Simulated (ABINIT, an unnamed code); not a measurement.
# Quasiparticle gap of NaCoO2 (P6_3/mmc) in ABINIT, part 2 of 3

How does a plane-wave GW calculation on NaCoO2 (P6_3/mmc) run from the first input to the gap?

ABINIT 10.8.3; LDA and many-body steps on it, plane waves. Known limits of the many-body steps: not at the basis limit; no spin polarisation; d states lean on the start; coarse k mesh.

So far. Step 2 (Ground state): The gap is indirect, with the least direct gap 0.009 eV higher.

### 3. Bands along the symmetry lines

Level of this step: DFT, LDA, plane waves, norm-conserving pseudopotentials (ABINIT).

Levels along a band path, at the cheap level, show where the edges lie and whether the meshes to come will hold them.

run.abi reads:

```
acell 3*1.0 Angstrom
rprim 
  2.877190663968 0.000000000007 0.000000000000
  -1.438595331990 2.491720206524 0.000000000000
  0.000000000000 0.000000000000 10.389859300000
ntypat 3
znucl 11 27 8
natom 8
typat 1 1 2 2 3 3 3 3
xred 
  0.666666666667 0.333333333333 0.250000000000
  0.333333333333 0.666666666667 0.750000000000
  -0.000000000000 -0.000000000000 0.500000000000
  -0.000000000000 -0.000000000000 0.000000000000
  0.333333333333 0.666666666667 0.404821040000
  0.666666666667 0.333333333333 0.595178960000
  0.666666666667 0.333333333333 0.904821040000
  0.333333333333 0.666666666667 0.095178960000
pp_dirpath "pseudos"
pseudos "Na.upf, Co.upf, O.upf"
ecut 42
iscf -2
irdden 1
kptopt 0
nkpt 39
kpt 
  0.00000000 0.00000000 0.00000000
  0.12500000 0.00000000 0.00000000
  0.25000000 0.00000000 0.00000000
  0.37500000 0.00000000 0.00000000
  0.50000000 0.00000000 0.00000000
  0.45833333 0.08333333 0.00000000
  0.41666666 0.16666666 0.00000000
  0.37500000 0.25000000 0.00000000
  0.33333333 0.33333333 0.00000000
  0.25000000 0.25000000 0.00000000
  0.16666666 0.16666666 0.00000000
  0.08333333 0.08333333 0.00000000
  0.00000000 0.00000000 0.00000000
  0.00000000 0.00000000 0.12500000
  0.00000000 0.00000000 0.25000000
  0.00000000 0.00000000 0.37500000
  0.00000000 0.00000000 0.50000000
  0.12500000 0.00000000 0.50000000
  0.25000000 0.00000000 0.50000000
  0.37500000 0.00000000 0.50000000
  0.50000000 0.00000000 0.50000000
  0.45833333 0.08333333 0.50000000
  0.41666666 0.16666666 0.50000000
  0.37500000 0.25000000 0.50000000
  0.33333333 0.33333333 0.50000000
  0.25000000 0.25000000 0.50000000
  0.16666666 0.16666666 0.50000000
  0.08333333 0.08333333 0.50000000
  0.00000000 0.00000000 0.50000000
  0.50000000 0.00000000 0.50000000
  0.50000000 0.00000000 0.37500000
  0.50000000 0.00000000 0.25000000
  0.50000000 0.00000000 0.12500000
  0.50000000 -0.00000000 0.00000000
  0.33333333 0.33333333 0.50000000
  0.33333333 0.33333333 0.37500000
  0.33333333 0.33333333 0.25000000
  0.33333333 0.33333333 0.12500000
  0.33333333 0.33333333 0.00000000
istwfk *1
nband 45
nbdbuf 2
tolwfr 1e-08
nstep 40
prtwf 0
prtvol 0
indata_prefix "in"
outdata_prefix "out"
tmpdata_prefix "tmp"
```

Launch:

```bash
OMP_NUM_THREADS=1 mpirun -n 4 abinit run.abi > log
```

Numbers of over 12 decimals in the logs are rounded to 6 here.

Output:

```text
.Version 10.8.3 of ABINIT. v10.8.2 released Aug 2026.

 Symmetries : space group P6_3/m m c (#194); Bravais hP (primitive hexag.)
[... echo of the input left out ...]
== DATASET  1 ==================================================================
-   mpi_nproc: 4, omp_nthreads: 1 (-1 if OMP is not activated)

--- !DatasetInfo
iteration_state: {dtset: 1, }
dimensions: {natom: 8, nkpt: 39, mband: 45, nsppol: 1, nspinor: 1, nspden: 1, mpw: 6582, }
cutoff_energies: {ecut:  42.0, pawecutdg:  -1.0, }
electrons: {nelect:   7.60000000E+01, charge:   0.00000000E+00, occopt:   1.00000000E+00, tsmear:   1.00000000E-02, }

 Real(R)+Recip(G) space primitive vectors, cartesian coordinates (Bohr,Bohr^-1):
 R(1)=  5.4371024  0.0000000  0.0000000  G(1)=  0.1839215  0.1061871  0.0000000
 R(2)= -2.7185512  4.7086688  0.0000000  G(2)=  0.0000000  0.2123743  0.0000000
 R(3)=  0.0000000  0.0000000 19.6339886  G(3)=  0.0000000  0.0000000  0.0509321
 Unit cell volume ucvol=  5.0265984E+02 bohr^3
 Angles (23,13,12)=  9.00000000E+01  9.00000000E+01  1.20000000E+02 degrees

 getcut: wavevector=  0.0000  0.0000  0.0000  ngfft=  32  32 120
         ecut(hartree)=     42.000   => boxcut(ratio)=   2.01740

--- Pseudopotential description ------------------------------------------------
- Na Generated using ONCVPSP code by D. R. Hamann
- 11.00000   9.00000  180309                  znucl, zion, pspdat
12 -1012 1 -1 1968                            pspcod,pspxc,lmax,lloc,mmax
     nproj     2     2     0
  pspatm : epsatm=    9.37365322
         --- l  ekb(1:nproj) -->
             0    2.664741   -0.674314
             1   -6.796556   -2.419774
 pspatm: atomic psp has been read  and splines computed

- Co Generated using ONCVPSP code by D. R. Hamann
- 27.00000  17.00000  201201                  znucl, zion, pspdat
12 -1012 2 -1 1372                            pspcod,pspxc,lmax,lloc,mmax
     nproj     2     2     2
  pspatm : epsatm=   18.92249474
         --- l  ekb(1:nproj) -->
             0    6.305136   -0.616846
[...]
pspatm: atomic psp has been read  and splines computed

- O Generated using ONCVPSP code by D. R. Hamann
-  8.00000   6.00000  201201                  znucl, zion, pspdat
12 -1012 2 -1 926                             pspcod,pspxc,lmax,lloc,mmax
     nproj     2     2     1
  pspatm : epsatm=    6.27558587
         --- l  ekb(1:nproj) -->
[...]
2   -1.033686
 pspatm: atomic psp has been read  and splines computed

--------------------------------------------------------------------------------

================================================================================
 prteigrs : about to open file out_EIG
 Non-SCF case, kpt    1 (  0.00000  0.00000  0.00000), residuals and eigenvalues=
  6.08E-09  2.39E-09  1.35E-09  2.01E-09  1.72E-09  3.55E-09  4.34E-09  3.06E-09
[...]
2.3110E-01  2.3110E-01  2.7956E-01  2.7956E-01  2.8528E-01  2.8528E-01
[...]
--- !ResultsGS
iteration_state: {dtset: 1, }
comment   : Summary of ground state results
lattice_vectors:
- [  5.4371024,   0.0000000,   0.0000000, ]
- [ -2.7185512,   4.7086688,   0.0000000, ]
- [  0.0000000,   0.0000000,  19.6339886, ]
lattice_lengths: [   5.43710,    5.43710,   19.63399, ]
lattice_angles: [ 90.000,  90.000, 120.000, ] # degrees, (23, 13, 12)
lattice_volume:   5.0265984E+02
convergence: {deltae:  0.000E+00, res2:  0.000E+00, residm:  9.995E-09, diffor:  0.000E+00, }
etotal    :  -4.63006970E+02
entropy   :   0.00000000E+00
fermie    :   2.39808820E-01
cartesian_stress_tensor: null
pressure_GPa: null
xred      :
- [  6.6667E-01,   3.3333E-01,   2.5000E-01, Na]
- [  3.3333E-01,   6.6667E-01,   7.5000E-01, Na]
- [  1.8504E-17,   1.8504E-17,   5.0000E-01, Co]
- [  1.8504E-17,   1.8504E-17,   8.3267E-17, Co]
- [  3.3333E-01,   6.6667E-01,   4.0482E-01,  O]
- [  6.6667E-01,   3.3333E-01,   5.9518E-01,  O]
- [  6.6667E-01,   3.3333E-01,   9.0482E-01,  O]
- [  3.3333E-01,   6.6667E-01,   9.5179E-02,  O]
cartesian_forces: null
force_length_stats: {min: null, max: null, mean: null, }

 Integrated electronic density in atomic spheres:
 ------------------------------------------------
 Atom  Sphere_radius  Integrated_density
[...]
================================================================================

 ----iterations are completed or convergence reached----

 Mean square residual over all n,k,spin=   46.939E-10; max=  99.954E-10
 reduced coordinates (array xred) for    8 atoms
[...]
0.666666666667      0.333333333333      0.904821040000
       0.333333333333      0.666666666667      0.095178960000

 cartesian coordinates (angstrom) at end:
    1      1.438595     0.830573     2.597465
    2     -4e-12     1.661147     7.792394
    3      0.000000     0.000000     5.194930
[...]
7      1.438595     0.830573     9.400963
    8     -4e-12     1.661147     0.988896
 length scales=  1.889726125908  1.889726125908  1.889726125908 bohr
              =  1.000000000000  1.000000000000  1.000000000000 angstroms
 prteigrs : about to open file out_EIG
 Eigenvalues (hartree) for nkpt=  39  k points:
 kpt#   1, nband= 45, wtk=  1.00000, kpt=  0.0000  0.0000  0.0000 (reduced coord)
[...]
kpt#   2, nband= 45, wtk=  1.00000, kpt=  0.1250  0.0000  0.0000 (reduced coord)
[...]
kpt#   3, nband= 45, wtk=  1.00000, kpt=  0.2500  0.0000  0.0000 (reduced coord)
[...]
kpt#  38, nband= 45, wtk=  1.00000, kpt=  0.3333  0.3333  0.1250 (reduced coord)
[...]
0.28507    0.28507    0.50531    0.51165    0.64157
 kpt#  39, nband= 45, wtk=  1.00000, kpt=  0.3333  0.3333  0.0000 (reduced coord)
[...]
0.01532    0.01705    0.07241    0.07241    0.07820    0.08157    0.08604    0.08604
   0.20464    0.20555    0.22782    0.22782    0.23110    0.23110    0.27956    0.27956
   0.28528    0.28528    0.50507    0.51194    0.64153

== END DATASET(S) ==============================================================
================================================================================

 -outvars: echo values of variables after computation  --------
            nband          45
             nkpt          39
          spgroup         194
 [... the other variables as echoed above ...]

 Calculation completed.
```

Numbers from this step:

```yaml
gap: 0.6044 eV
k_of_the_valence_top: 0.0833, 0.0833, 0
k_of_the_conduction_bottom: 0.25, 0, 0
least_direct_gap: 0.6509 eV
```

The gap is 0.604 eV, −0.059 eV from the run before at this level.

The electronic bands at the labelled points (eV, zero at the top of the highest filled band):

```csv
point,band 35,band 36,band 37,band 38,band 39,band 40,band 41,band 42
Γ,-1.23,-1.23,-0.29,-0.08,1.73,1.73,1.76,1.76
halfway,-0.51,-0.50,-0.21,-0.05,0.60,1.03,1.51,1.52
M,-0.63,-0.63,-0.35,-0.32,1.19,1.42,1.63,1.65
halfway,-0.54,-0.49,-0.33,-0.26,1.17,1.26,1.34,1.37
K,-0.33,-0.33,-0.24,-0.24,1.07,1.07,1.23,1.23
halfway,-0.49,-0.36,-0.27,-0.18,0.80,1.10,1.13,1.30
Γ,-1.23,-1.23,-0.29,-0.08,1.73,1.73,1.76,1.76
halfway,-1.23,-1.23,-0.25,-0.10,1.73,1.73,1.76,1.76
A,-1.23,-1.23,-0.16,-0.16,1.75,1.75,1.75,1.75
halfway,-0.50,-0.50,-0.14,-0.14,0.82,0.82,1.52,1.52
L,-0.63,-0.63,-0.34,-0.34,1.30,1.30,1.64,1.64
halfway,-0.52,-0.52,-0.29,-0.29,1.25,1.25,1.32,1.32
H,-0.33,-0.33,-0.25,-0.25,1.15,1.15,1.15,1.15
halfway,-0.43,-0.43,-0.22,-0.22,0.91,0.91,1.25,1.25
A,-1.23,-1.23,-0.16,-0.16,1.75,1.75,1.75,1.75
jump to L,-0.63,-0.63,-0.34,-0.34,1.30,1.30,1.64,1.64
halfway,-0.63,-0.63,-0.34,-0.33,1.22,1.38,1.64,1.65
M,-0.63,-0.63,-0.35,-0.32,1.19,1.42,1.63,1.65
jump to H,-0.33,-0.33,-0.25,-0.25,1.15,1.15,1.15,1.15
halfway,-0.33,-0.33,-0.25,-0.25,1.10,1.10,1.21,1.21
K,-0.33,-0.33,-0.24,-0.24,1.07,1.07,1.23,1.23
```

### 4. Empty states on the mesh, 3×3×1 mesh, 97 bands

The sums over transitions need many empty states on a uniform mesh; this step solves for them.

run.abi reads:

```
acell 3*1.0 Angstrom
rprim 
  2.877190663968 0.000000000007 0.000000000000
  -1.438595331990 2.491720206524 0.000000000000
  0.000000000000 0.000000000000 10.389859300000
ntypat 3
znucl 11 27 8
natom 8
typat 1 1 2 2 3 3 3 3
xred 
  0.666666666667 0.333333333333 0.250000000000
  0.333333333333 0.666666666667 0.750000000000
  -0.000000000000 -0.000000000000 0.500000000000
  -0.000000000000 -0.000000000000 0.000000000000
  0.333333333333 0.666666666667 0.404821040000
  0.666666666667 0.333333333333 0.595178960000
  0.666666666667 0.333333333333 0.904821040000
  0.333333333333 0.666666666667 0.095178960000
pp_dirpath "pseudos"
pseudos "Na.upf, Co.upf, O.upf"
ecut 42
ngkpt 3 3 1
nshiftk 1
shiftk 0 0 0
kptopt 1
chksymbreak 0
iscf -2
irdden 1
istwfk *1
nband 97
nbdbuf 8
tolwfr 1e-09
nstep 60
prtvol 0
indata_prefix "in"
outdata_prefix "out"
tmpdata_prefix "tmp"
```

Launch:

```bash
OMP_NUM_THREADS=1 mpirun -n 3 abinit run.abi > log
```

Output:

```text
.Version 10.8.3 of ABINIT. v10.8.2 released Aug 2026.

 Symmetries : space group P6_3/m m c (#194); Bravais hP (primitive hexag.)
[... echo of the input left out ...]
== DATASET  1 ==================================================================
-   mpi_nproc: 3, omp_nthreads: 1 (-1 if OMP is not activated)

--- !DatasetInfo
iteration_state: {dtset: 1, }
dimensions: {natom: 8, nkpt: 3, mband: 97, nsppol: 1, nspinor: 1, nspden: 1, mpw: 6582, }
cutoff_energies: {ecut:  42.0, pawecutdg:  -1.0, }
electrons: {nelect:   7.60000000E+01, charge:   0.00000000E+00, occopt:   1.00000000E+00, tsmear:   1.00000000E-02, }

 Real(R)+Recip(G) space primitive vectors, cartesian coordinates (Bohr,Bohr^-1):
 R(1)=  5.4371024  0.0000000  0.0000000  G(1)=  0.1839215  0.1061871  0.0000000
 R(2)= -2.7185512  4.7086688  0.0000000  G(2)=  0.0000000  0.2123743  0.0000000
 R(3)=  0.0000000  0.0000000 19.6339886  G(3)=  0.0000000  0.0000000  0.0509321
 Unit cell volume ucvol=  5.0265984E+02 bohr^3
 Angles (23,13,12)=  9.00000000E+01  9.00000000E+01  1.20000000E+02 degrees

 getcut: wavevector=  0.0000  0.0000  0.0000  ngfft=  32  32 120
         ecut(hartree)=     42.000   => boxcut(ratio)=   2.01740

--- Pseudopotential description ------------------------------------------------
- Na Generated using ONCVPSP code by D. R. Hamann
- 11.00000   9.00000  180309                  znucl, zion, pspdat
12 -1012 1 -1 1968                            pspcod,pspxc,lmax,lloc,mmax
     nproj     2     2     0
  pspatm : epsatm=    9.37365322
         --- l  ekb(1:nproj) -->
             0    2.664741   -0.674314
             1   -6.796556   -2.419774
 pspatm: atomic psp has been read  and splines computed

- Co Generated using ONCVPSP code by D. R. Hamann
- 27.00000  17.00000  201201                  znucl, zion, pspdat
12 -1012 2 -1 1372                            pspcod,pspxc,lmax,lloc,mmax
     nproj     2     2     2
  pspatm : epsatm=   18.92249474
         --- l  ekb(1:nproj) -->
             0    6.305136   -0.616846
[...]
pspatm: atomic psp has been read  and splines computed

- O Generated using ONCVPSP code by D. R. Hamann
-  8.00000   6.00000  201201                  znucl, zion, pspdat
12 -1012 2 -1 926                             pspcod,pspxc,lmax,lloc,mmax
     nproj     2     2     1
  pspatm : epsatm=    6.27558587
         --- l  ekb(1:nproj) -->
[...]
2   -1.033686
 pspatm: atomic psp has been read  and splines computed

--------------------------------------------------------------------------------

================================================================================
 prteigrs : about to open file out_EIG
 Non-SCF case, kpt    1 (  0.00000  0.00000  0.00000), residuals and eigenvalues=
  2.08E-10  3.56E-10  5.03E-10  4.45E-10  1.85E-10  3.02E-10  3.60E-10  3.53E-10
  5.84E-10  1.73E-10  2.37E-10  2.23E-10  2.16E-10  2.34E-10  1.53E-10  2.63E-10
  2.28E-10  6.31E-10  3.88E-10  6.07E-10  4.49E-10  4.02E-10  2.56E-10  3.52E-10
[...]
5.23E-05
 -3.2304E+00 -3.2304E+00 -1.8964E+00 -1.8964E+00 -1.8964E+00 -1.8964E+00
 -1.8933E+00 -1.8933E+00 -1.6299E+00 -1.6299E+00 -6.2486E-01 -6.2342E-01
 -6.1586E-01 -6.1586E-01 -6.1586E-01 -6.1586E-01 -4.9237E-01 -4.8193E-01
[...]
1.4899E+00  1.5002E+00  1.5415E+00  1.5415E+00  1.6345E+00  1.6390E+00
  1.6390E+00  1.6549E+00  1.6976E+00  1.7018E+00  1.7018E+00  1.7630E+00
  1.7675E+00
 prteigrs : prtvol=0 or 1, do not print more k-points.

--- !ResultsGS
iteration_state: {dtset: 1, }
comment   : Summary of ground state results
lattice_vectors:
- [  5.4371024,   0.0000000,   0.0000000, ]
- [ -2.7185512,   4.7086688,   0.0000000, ]
- [  0.0000000,   0.0000000,  19.6339886, ]
lattice_lengths: [   5.43710,    5.43710,   19.63399, ]
lattice_angles: [ 90.000,  90.000, 120.000, ] # degrees, (23, 13, 12)
lattice_volume:   5.0265984E+02
convergence: {deltae:  0.000E+00, res2:  0.000E+00, residm:  9.976E-10, diffor:  0.000E+00, }
etotal    :  -4.63006970E+02
entropy   :   0.00000000E+00
fermie    :   2.39808820E-01
cartesian_stress_tensor: null
pressure_GPa: null
xred      :
- [  6.6667E-01,   3.3333E-01,   2.5000E-01, Na]
- [  3.3333E-01,   6.6667E-01,   7.5000E-01, Na]
- [  1.8504E-17,   1.8504E-17,   5.0000E-01, Co]
- [  1.8504E-17,   1.8504E-17,   8.3267E-17, Co]
- [  3.3333E-01,   6.6667E-01,   4.0482E-01,  O]
- [  6.6667E-01,   3.3333E-01,   5.9518E-01,  O]
- [  6.6667E-01,   3.3333E-01,   9.0482E-01,  O]
- [  3.3333E-01,   6.6667E-01,   9.5179E-02,  O]
cartesian_forces: null
force_length_stats: {min: null, max: null, mean: null, }

 Integrated electronic density in atomic spheres:
 ------------------------------------------------
 Atom  Sphere_radius  Integrated_density
[...]
================================================================================

 ----iterations are completed or convergence reached----

 Mean square residual over all n,k,spin=   42.487E-11; max=  99.758E-11
 reduced coordinates (array xred) for    8 atoms
[...]
0.666666666667      0.333333333333      0.904821040000
       0.333333333333      0.666666666667      0.095178960000

 cartesian coordinates (angstrom) at end:
    1      1.438595     0.830573     2.597465
    2     -4e-12     1.661147     7.792394
    3      0.000000     0.000000     5.194930
[...]
7      1.438595     0.830573     9.400963
    8     -4e-12     1.661147     0.988896
 length scales=  1.889726125908  1.889726125908  1.889726125908 bohr
              =  1.000000000000  1.000000000000  1.000000000000 angstroms
 prteigrs : about to open file out_EIG
 Eigenvalues (hartree) for nkpt=   3  k points:
 kpt#   1, nband= 97, wtk=  0.11111, kpt=  0.0000  0.0000  0.0000 (reduced coord)
[...]
1.32139    1.42232    1.42232    1.48988    1.48988    1.50023    1.54154    1.54154
   1.63446    1.63901    1.63901    1.65493    1.69757    1.70178    1.70178    1.76301
   1.76750
 prteigrs : prtvol=0 or 1, do not print more k-points.

== END DATASET(S) ==============================================================
================================================================================

 -outvars: echo values of variables after computation  --------
            nband          97
             nkpt           3
          spgroup         194
 [... the other variables as echoed above ...]

 Calculation completed.
```

Numbers from this step:

* gap: 0.8289 eV
* k of the valence top: 0, 0, 0
* k of the conduction bottom: 0.3333, 0, 0
* least direct gap: 0.9219 eV
* k points computed: 3
* lowest point of the top converged band, above the valence top: 37.87 eV

On this mesh the gap is 0.829 eV. The earlier step found 0.663 eV, so this mesh misses an edge.

### 5. Screening, 3×3×1 mesh, 89 bands, screening to 98 eV

The RPA dielectric matrix is built and inverted for each q.

This step: RPA screening on LDA, plane waves, norm-conserving pseudopotentials.

Edit run.abi of step 4 so:

```diff
@@ -26,10 +26,11 @@
 chksymbreak 0
-iscf -2
-irdden 1
 istwfk *1
-nband 97
-nbdbuf 8
-tolwfr 1e-09
-nstep 60
-prtvol 0
+occopt 1
+irdwfk 1
+optdriver 3
+nband 89
+ecuteps 3.6
+inclvkb 2
+awtr 1
+symchi 1
 indata_prefix "in"
```

Launch:

```bash
OMP_NUM_THREADS=1 mpirun -n 4 abinit run.abi > log
```

Output:

```text
.Version 10.8.3 of ABINIT. v10.8.2 released Aug 2026.

 Symmetries : space group P6_3/m m c (#194); Bravais hP (primitive hexag.)
[... echo of the input left out ...]
== DATASET  1 ==================================================================
-   mpi_nproc: 4, omp_nthreads: 1 (-1 if OMP is not activated)

--- !DatasetInfo
iteration_state: {dtset: 1, }
dimensions: {natom: 8, nkpt: 3, mband: 89, nsppol: 1, nspinor: 1, nspden: 1, mpw: 6582, }
cutoff_energies: {ecut:  42.0, pawecutdg:  -1.0, }
electrons: {nelect:   7.60000000E+01, charge:   0.00000000E+00, occopt:   1.00000000E+00, tsmear:   1.00000000E-02, }

 SCREENING: Calculation of the susceptibility and dielectric matrices

 Based on a program developped by R.W. Godby, V. Olevano, G. Onida, and L. Reining.
 Incorporated in ABINIT by V. Olevano, G.-M. Rignanese, and M. Torrent.
.Using double precision arithmetic ; gwpc =  8

[... cell and pseudopotentials left out ...]
--------------------------------------------------------------------------------

 ==== K-mesh for the wavefunctions ====
 Number of points in the irreducible wedge :     3
[... list of points left out ...]
 Together with 24 symmetry operations and time-reversal symmetry
 yields     9 points in the full Brillouin Zone.

 ==== Q-mesh for the screening function ====
 Number of points in the irreducible wedge :     3
[... list of points left out ...]
 Together with 24 symmetry operations and time-reversal symmetry
 yields     9 points in the full Brillouin Zone.

 setmesh: FFT mesh size selected  =    24x   24x   80
          total number of points  =        46080

 vcoul_init : cutoff-mode = AUXILIARY_FUNCTION
 q-points for optical limit:   1
     1)      0.000010    0.000020    0.000030

- screening: taking advantage of time-reversal symmetry
- Maximum band index for partially occupied states nbvw = 38
- Remaining bands to be divided among processors   nbcw = 51
- Number of bands treated by each node ~12

 Number of electrons calculated from density =   76.0000; Expected =   76.0000
 average of density, n =  0.151196
 r_s =    1.1645
 omega_plasma =   37.5081 [eV]

 calculating chi0 at frequencies [eV] :
  1    0.000000E+00    0.000000E+00
  2    0.000000E+00    3.750812E+01

--------------------------------------------------------------------------------
  q-point number  1        q = ( 0.000000, 0.000000, 0.000000) [r.l.u.]
--------------------------------------------------------------------------------
[... chi0 elements left out ...]
 For q-point:  0.000010 0.000020 0.000030
  dielectric constant =   9.3424
  dielectric constant without local fields =   9.8282

  Average fulfillment of the sum rule on Im[epsilon] for q-point    1 :     34.64  [%]
[... wings left out ...]
  q-point number  2        q = ( 0.333333, 0.000000, 0.000000) [r.l.u.]
--------------------------------------------------------------------------------
[... chi0 elements left out ...]
  Average fulfillment of the sum rule on Im[epsilon] for q-point    2 :     31.85  [%]

 [... 1 further q-points ...]
```

Numbers from this step:

| Item | Value |
| --- | --- |
| ε∞ with local fields, on this mesh, along the program's q direction | 9.342 |
| the same without local fields | 9.828 |
| plasma frequency | 37.51 eV |
| plane waves in the screening matrix | 167 |

Local fields lower ε∞ by 5 %. On a Γ-centred mesh this coarse the value itself is usually too large, while a short band sum pulls it down.

(Continued in part 3 of 3.)

[Paths, hosts, dates, memory and timing lines, banners, echoed tables and standing remarks are left out of the program output.]

[Logs are printed without paths, hosts, clocks, repeated set-up lines and the standing remarks that a program may print on its own settings, such as how far it seeks lower states.]

[Runs of the session that timed out or met a known fault of the program may be left out.]

[Hosts, paths, dates, database ids (printed as entryN), source tags and the programs' standing remarks are cut or masked in the printed files.]

[G0W0 gaps are taken among the corrected bands and points alone; a level outside them can change the order at an edge.]

[Where the unnamed code stands beside ABINIT at settings called matched, ABINIT's density can come from a denser mesh and the files from another edition; pairs whose starting gaps differed by over 0.03 eV were left out, so agreement reads better than it is.]
